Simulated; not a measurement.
# Collinear magnetic orders of DyClO, part 2 of 2

Aim: find out whether DyClO carries moments, and which collinear order costs least.

Plane-wave spin-polarised DFT; first run at PBE with U = 6 eV on Dy f; each input names its own settings.

So far. Step 5 (Order 4, typed as antiferro q=(1/2,1/2,0) +−+−): The run ends antiferromagnetic, with moments up to 4.91 μB, 0.426 meV an atom below the first run in free energy. Step 6 (Order 5, typed as antiferro q=(0,0,1/2) +−+−): The run ends antiferromagnetic, with moments up to 4.91 μB, 0.423 meV an atom below the first run in free energy.

In doubt: a part-filled 4f shell, where there is one, can sit in one of many states (steps 7, 8, 9, 10), so energies may not be the lowest and differences between runs may mislead; derivatives with an open 4f shell can jump between states (in some of the runs), which bears on exchange couplings and what follows from them.

## 7. Start 6: antiferro q=(0,1/2,0) +−+−

The shells start from the occupation matrices of the lowest run so far, in the hope that the orders share one orbital state.

The cell is doubled to 12 atoms to hold this order.

This run holds the same structure in another cell (b 3.910 → 7.820 Å, c 13.447 → 6.724 Å).

input.yaml

```yaml
crystal:
  lattice:
    - [3.910189, 0.0, 0.0]
    - [0.0, 7.820378, 0.0]
    - [0.0, 0.0, 6.723644]
  atoms:
    - { symbol: Dy, position: [0.0, 0.25, 0.166866], spin: 5.0 }
    - { symbol: Dy, position: [0.0, 0.75, 0.166866], spin: -5.0 }
    - { symbol: Dy, position: [0.5, 0.0, 0.833134], spin: 5.0 }
    - { symbol: Dy, position: [0.5, 0.5, 0.833134], spin: -5.0 }
    - { symbol: Cl, position: [0.0, 0.25, 0.627766] }
    - { symbol: Cl, position: [0.0, 0.75, 0.627766] }
    - { symbol: Cl, position: [0.5, 0.0, 0.372234] }
    - { symbol: Cl, position: [0.5, 0.5, 0.372234] }
    - { symbol: O, position: [0.0, 0.0, 0.0] }
    - { symbol: O, position: [0.0, 0.5, 0.0] }
    - { symbol: O, position: [0.5, 0.25, 0.0] }
    - { symbol: O, position: [0.5, 0.75, 0.0] }
magnetization:
  spin_polarized: true
kpoints:
  mp_grid: { grid: [6, 3, 4] }
hamiltonian:
  xc: pbe
  hubbard:
    occupation_matrices:
      a0_more:
        matrix:
          - [0.9958, 0.0, 0.0, 0.0, 0.0001, 0.0, 0.0]
          - [0.0, 0.9963, -0.0002, 0.0, 0.0, 0.0004, 0.0]
          - [0.0, -0.0002, 0.9963, 0.0, 0.0, 0.0, -0.0004]
          - [0.0, 0.0, 0.0, 0.995, 0.0, 0.0, 0.0]
          - [0.0001, 0.0, 0.0, 0.0, 0.9958, 0.0, 0.0]
          - [0.0, 0.0004, 0.0, 0.0, 0.0, 0.9957, -0.0001]
          - [0.0, 0.0, -0.0004, 0.0, 0.0, -0.0001, 0.9957]
      a0_less:
        matrix:
          - [0.0083, 0.0, 0.0, 0.0, -0.0003, 0.0, 0.0]
          - [0.0, 0.6824, -0.1599, 0.0, 0.0, 0.4264, -0.0668]
          - [0.0, -0.1599, 0.6824, 0.0, 0.0, 0.0668, -0.4264]
          - [0.0, 0.0, 0.0, 0.0201, 0.0, 0.0, 0.0]
          - [-0.0003, 0.0, 0.0, 0.0, 0.0078, 0.0, 0.0]
          - [0.0, 0.4264, 0.0668, 0.0, 0.0, 0.3268, -0.1595]
          - [0.0, -0.0668, -0.4264, 0.0, 0.0, -0.1595, 0.3268]
      a1_more:
        matrix:
          - [0.9958, 0.0, 0.0, 0.0, -0.0001, 0.0, 0.0]
          - [0.0, 0.9963, 0.0002, 0.0, 0.0, 0.0004, 0.0]
          - [0.0, 0.0002, 0.9963, 0.0, 0.0, 0.0, -0.0004]
          - [0.0, 0.0, 0.0, 0.995, 0.0, 0.0, 0.0]
          - [-0.0001, 0.0, 0.0, 0.0, 0.9958, 0.0, 0.0]
          - [0.0, 0.0004, 0.0, 0.0, 0.0, 0.9957, 0.0001]
          - [0.0, 0.0, -0.0004, 0.0, 0.0, 0.0001, 0.9957]
      a1_less:
        matrix:
          - [0.0083, 0.0, 0.0, 0.0, 0.0003, 0.0, 0.0]
          - [0.0, 0.6824, 0.1604, 0.0, 0.0, 0.4262, 0.067]
          - [0.0, 0.1604, 0.6824, 0.0, 0.0, -0.067, -0.4262]
          - [0.0, 0.0, 0.0, 0.0201, 0.0, 0.0, 0.0]
          - [0.0003, 0.0, 0.0, 0.0, 0.0078, 0.0, 0.0]
          - [0.0, 0.4262, -0.067, 0.0, 0.0, 0.3269, 0.1599]
          - [0.0, 0.067, -0.4262, 0.0, 0.0, 0.1599, 0.3269]
    sites:
      - { site: 0, l: f, u_eff: 6.0, starting_ns: [{ spin: up, occupation_matrix: a0_more }, { spin: down, occupation_matrix: a0_less }] }
      - { site: 1, l: f, u_eff: 6.0, starting_ns: [{ spin: up, occupation_matrix: a0_less }, { spin: down, occupation_matrix: a0_more }] }
      - { site: 2, l: f, u_eff: 6.0, starting_ns: [{ spin: up, occupation_matrix: a1_more }, { spin: down, occupation_matrix: a1_less }] }
      - { site: 3, l: f, u_eff: 6.0, starting_ns: [{ spin: up, occupation_matrix: a1_less }, { spin: down, occupation_matrix: a1_more }] }
scf:
  occupations: { method: fermi_dirac, width: 0.1 }
  lower_state_search: "off"
checkpoint:
  write: ground.run
  compress: false
  write_wavefunctions: false
  write_every: 100000
```

Launch:

```console
dft run input.yaml --threads 4 --pin off --max-ram 8192MiB --backend cpu --events-out ev --progress --plain --runs-dir out
```

The job ended after 28 s (4 threads of Arm Neoverse V2, shared host; peak memory 1.4 GiB; 1.9 min of CPU time).

The run ends antiferromagnetic, with moments up to 4.91 μB, 0.315 meV an atom below the first run in free energy.

## 8. Order 7, typed as antiferro +−

An open shell under U can end in several orbital states, so this order is run again from the occupation matrices of the lowest run so far.

Changes to input.yaml since step 7:

```diff
@@ -3,17 +3,11 @@
     - [3.910189, 0.0, 0.0]
-    - [0.0, 7.820378, 0.0]
+    - [0.0, 3.910189, 0.0]
     - [0.0, 0.0, 6.723644]
   atoms:
-    - { symbol: Dy, position: [0.0, 0.25, 0.166866], spin: 5.0 }
-    - { symbol: Dy, position: [0.0, 0.75, 0.166866], spin: -5.0 }
-    - { symbol: Dy, position: [0.5, 0.0, 0.833134], spin: 5.0 }
-    - { symbol: Dy, position: [0.5, 0.5, 0.833134], spin: -5.0 }
-    - { symbol: Cl, position: [0.0, 0.25, 0.627766] }
-    - { symbol: Cl, position: [0.0, 0.75, 0.627766] }
+    - { symbol: Dy, position: [0.0, 0.5, 0.166866], spin: 5.0 }
+    - { symbol: Dy, position: [0.5, 0.0, 0.833134], spin: -5.0 }
+    - { symbol: Cl, position: [0.0, 0.5, 0.627766] }
     - { symbol: Cl, position: [0.5, 0.0, 0.372234] }
-    - { symbol: Cl, position: [0.5, 0.5, 0.372234] }
     - { symbol: O, position: [0.0, 0.0, 0.0] }
-    - { symbol: O, position: [0.0, 0.5, 0.0] }
-    - { symbol: O, position: [0.5, 0.25, 0.0] }
-    - { symbol: O, position: [0.5, 0.75, 0.0] }
+    - { symbol: O, position: [0.5, 0.5, 0.0] }
 magnetization:
@@ -21,3 +15,3 @@
 kpoints:
-  mp_grid: { grid: [6, 3, 4] }
+  mp_grid: { grid: [6, 6, 4] }
 hamiltonian:
@@ -64,5 +58,3 @@
       - { site: 0, l: f, u_eff: 6.0, starting_ns: [{ spin: up, occupation_matrix: a0_more }, { spin: down, occupation_matrix: a0_less }] }
-      - { site: 1, l: f, u_eff: 6.0, starting_ns: [{ spin: up, occupation_matrix: a0_less }, { spin: down, occupation_matrix: a0_more }] }
-      - { site: 2, l: f, u_eff: 6.0, starting_ns: [{ spin: up, occupation_matrix: a1_more }, { spin: down, occupation_matrix: a1_less }] }
-      - { site: 3, l: f, u_eff: 6.0, starting_ns: [{ spin: up, occupation_matrix: a1_less }, { spin: down, occupation_matrix: a1_more }] }
+      - { site: 1, l: f, u_eff: 6.0, starting_ns: [{ spin: up, occupation_matrix: a1_less }, { spin: down, occupation_matrix: a1_more }] }
 scf:
```

The job ended after 14 s (4 threads; peak memory 0.63 GiB; 55 s of CPU time).

The run ends antiferromagnetic, with moments up to 4.91 μB, 0.421 meV an atom below the first run in free energy.

It ends on the same state as the earlier run of this order.

## 9. Start 8: ferro ++

An open shell under U can end in several orbital states, so this order is run again from the occupation matrices of the lowest run so far.

Changes to input.yaml since step 8:

```diff
@@ -7,3 +7,3 @@
     - { symbol: Dy, position: [0.0, 0.5, 0.166866], spin: 5.0 }
-    - { symbol: Dy, position: [0.5, 0.0, 0.833134], spin: -5.0 }
+    - { symbol: Dy, position: [0.5, 0.0, 0.833134], spin: 5.0 }
     - { symbol: Cl, position: [0.0, 0.5, 0.627766] }
@@ -58,3 +58,3 @@
       - { site: 0, l: f, u_eff: 6.0, starting_ns: [{ spin: up, occupation_matrix: a0_more }, { spin: down, occupation_matrix: a0_less }] }
-      - { site: 1, l: f, u_eff: 6.0, starting_ns: [{ spin: up, occupation_matrix: a1_less }, { spin: down, occupation_matrix: a1_more }] }
+      - { site: 1, l: f, u_eff: 6.0, starting_ns: [{ spin: up, occupation_matrix: a1_more }, { spin: down, occupation_matrix: a1_less }] }
 scf:
```

It took 14 s on 4 threads; peak memory 0.61 GiB.

The run ends ferromagnetic, with moments up to 4.91 μB.

It ends on the same state as the earlier run of this order.

## 10. Run 9 (antiferro q=(0,0,1/2) +−−+)

The same order again, its shells started from the orbital state of the lowest run.

Changes to input.yaml since step 9:

```diff
@@ -4,10 +4,16 @@
     - [0.0, 3.910189, 0.0]
-    - [0.0, 0.0, 6.723644]
+    - [0.0, 0.0, 13.447288]
   atoms:
-    - { symbol: Dy, position: [0.0, 0.5, 0.166866], spin: 5.0 }
-    - { symbol: Dy, position: [0.5, 0.0, 0.833134], spin: 5.0 }
-    - { symbol: Cl, position: [0.0, 0.5, 0.627766] }
-    - { symbol: Cl, position: [0.5, 0.0, 0.372234] }
+    - { symbol: Dy, position: [0.0, 0.5, 0.083433], spin: 5.0 }
+    - { symbol: Dy, position: [0.0, 0.5, 0.583433], spin: -5.0 }
+    - { symbol: Dy, position: [0.5, 0.0, 0.416567], spin: -5.0 }
+    - { symbol: Dy, position: [0.5, 0.0, 0.916567], spin: 5.0 }
+    - { symbol: Cl, position: [0.0, 0.5, 0.313883] }
+    - { symbol: Cl, position: [0.0, 0.5, 0.813883] }
+    - { symbol: Cl, position: [0.5, 0.0, 0.186117] }
+    - { symbol: Cl, position: [0.5, 0.0, 0.686117] }
     - { symbol: O, position: [0.0, 0.0, 0.0] }
+    - { symbol: O, position: [0.0, 0.0, 0.5] }
     - { symbol: O, position: [0.5, 0.5, 0.0] }
+    - { symbol: O, position: [0.5, 0.5, 0.5] }
 magnetization:
@@ -15,3 +21,3 @@
 kpoints:
-  mp_grid: { grid: [6, 6, 4] }
+  mp_grid: { grid: [6, 6, 2] }
 hamiltonian:
@@ -58,3 +64,5 @@
       - { site: 0, l: f, u_eff: 6.0, starting_ns: [{ spin: up, occupation_matrix: a0_more }, { spin: down, occupation_matrix: a0_less }] }
-      - { site: 1, l: f, u_eff: 6.0, starting_ns: [{ spin: up, occupation_matrix: a1_more }, { spin: down, occupation_matrix: a1_less }] }
+      - { site: 1, l: f, u_eff: 6.0, starting_ns: [{ spin: up, occupation_matrix: a0_less }, { spin: down, occupation_matrix: a0_more }] }
+      - { site: 2, l: f, u_eff: 6.0, starting_ns: [{ spin: up, occupation_matrix: a1_less }, { spin: down, occupation_matrix: a1_more }] }
+      - { site: 3, l: f, u_eff: 6.0, starting_ns: [{ spin: up, occupation_matrix: a1_more }, { spin: down, occupation_matrix: a1_less }] }
 scf:
```

It took 19 s on 4 threads; peak memory 1.2 GiB.

The run ends antiferromagnetic, with moments up to 4.91 μB.

It ends on the same state as the earlier run of this order.

## 11. Ranking

Lowest of the starts tried; no proof of the ground state. Ranking, by row:

| typed order | final state | order kept | energy over the lowest (meV an atom) | energy (meV a magnetic atom) | largest moment (μB) | net moment (μB a cell) | atoms |
| --- | --- | --- | --- | --- | --- | --- | --- |
| antiferro q=(1/2,1/2,0) +-+- | antiferromagnetic | yes | 0 | 0 | 4.913 | 0 | 12 |
| antiferro q=(0,0,1/2) +-+- | antiferromagnetic | yes | 0.003 | 0.009 | 4.913 | 0 | 12 |
| antiferro +- | antiferromagnetic | yes | 0.005 | 0.014 | 4.913 | 0 | 6 |
| antiferro q=(0,1/2,0) +-+- | antiferromagnetic | yes | 0.111 | 0.332 | 4.913 | 0 | 12 |
| ferro ++ | ferromagnetic | yes | 0.426 | 1.277 | 4.913 | 10 | 6 |
| antiferro q=(0,0,1/2) +--+ | antiferromagnetic | yes | 0.432 | 1.295 | 4.913 | 0 | 12 |

## 12. Against a Heisenberg model

Couplings from a run on the lowest state (constrained moments), the nearest shells, then any above a tenth of the largest J:

| pair | distance (Å) | mean J (meV) | range within the shell (meV) |
| --- | --- | --- | --- |
| Dy–Dy | 3.56 | -0.150 | 0.046 |
| Dy–Dy | 3.91 | -0.0860 | 0 |
| Dy–Dy | 5.26 | 6.1e-4 | 0 |
| Dy–Dy | 5.53 | 9.1e-4 | 0 |
| Dy–Dy | 6.58 | 9.8e-4 | 0 |
| Dy–Dy | 6.72 | 0.00321 | 0 |
| Dy–Dy | 7.63 | -3.5e-5 | 0 |
| Dy–Dy | 7.78 | -3.0e-4 | 0 |

With E = −Σ J e·e over ordered pairs, summed pair by pair out to 10.89 Å, the orders cost (meV a magnetic atom):

| typed order | self-consistent | from the couplings |
| --- | --- | --- |
| antiferro q=(1/2,1/2,0) +-+- | 0.0 | 0.0 |
| antiferro q=(0,0,1/2) +-+- | 0.0 | 0.2 |
| antiferro +- | 0.0 | 0.2 |
| antiferro q=(0,1/2,0) +-+- | 0.3 | 0.5 |
| ferro ++ | 1.3 | 1.4 |
| antiferro q=(0,0,1/2) +--+ | 1.3 | 1.4 |

## 13. Results

```json
{
  "lowest state found": "antiferromagnetic (typed antiferro q=(1/2,1/2,0) +−+−)",
  "largest site moment in that state": "4.91 μB",
  "net moment a cell in that state": "0 μB",
  "next state": "antiferromagnetic, 0.00893 meV a magnetic atom higher"
}
```

In words: Of the runs that finished, the antiferromagnetic state from the start «antiferro q=(1/2,1/2,0) +−+−» lies lowest, with moments up to 4.91 μB, 0.0089 meV a magnetic atom below the next, another antiferromagnetic state. The two lowest states lie so close that the mesh, the functional or spin–orbit coupling could swap them. The moments on Dy change by no more than 1 % between the orders, so they keep their size. The couplings rank the orders otherwise than the self-consistent runs; why was not tested.

**Limits.** Only 6 distinct collinear end states were compared; further patterns, canted and longer-period orders are not in the ranking. Computed site moments are spin alone, and a bulk measurement is set against the net moment of the parallel state; measured ones hold the orbital part as well. The cell is a computed entry of a database, at its computed volume; whether it is the phase that this substance takes at low temperature was not checked, so the results belong to this structure alone. The program's own search for lower states was off in the run that this rests on. Open f shells have many stationary orbital fillings and no spin–orbit coupling acts here, so the state need not be the lowest and spin-only moments miss the orbital part.

Calculation against experiment:

| quantity | measured | PBE with U = 6 eV on Dy f |
| --- | --- | --- |
| moment (net of the parallel state, a Dy) (μB) | 9.2 | 5.00 (-45.7 %) |

Measured values from arxiv:2112.12556 (2021).

**Verdict.** The moment is off by -45.7 %. No cell relaxation is part of this session.

[Logs and program files are shortened in this print: banners, set-up blocks, solver, clock and traceback lines can be left out without a mark of their own.]

[Logs are printed without paths, hosts, clocks, repeated set-up lines and the standing remarks that a program may print on its own settings, such as how far it seeks lower states.]

[Hosts, paths, dates, database ids (printed as entryN), source tags and the programs' standing remarks are cut or masked in the printed files.]

[Where a cell is said to come from a database of computed structures, the database is the Materials Project.]
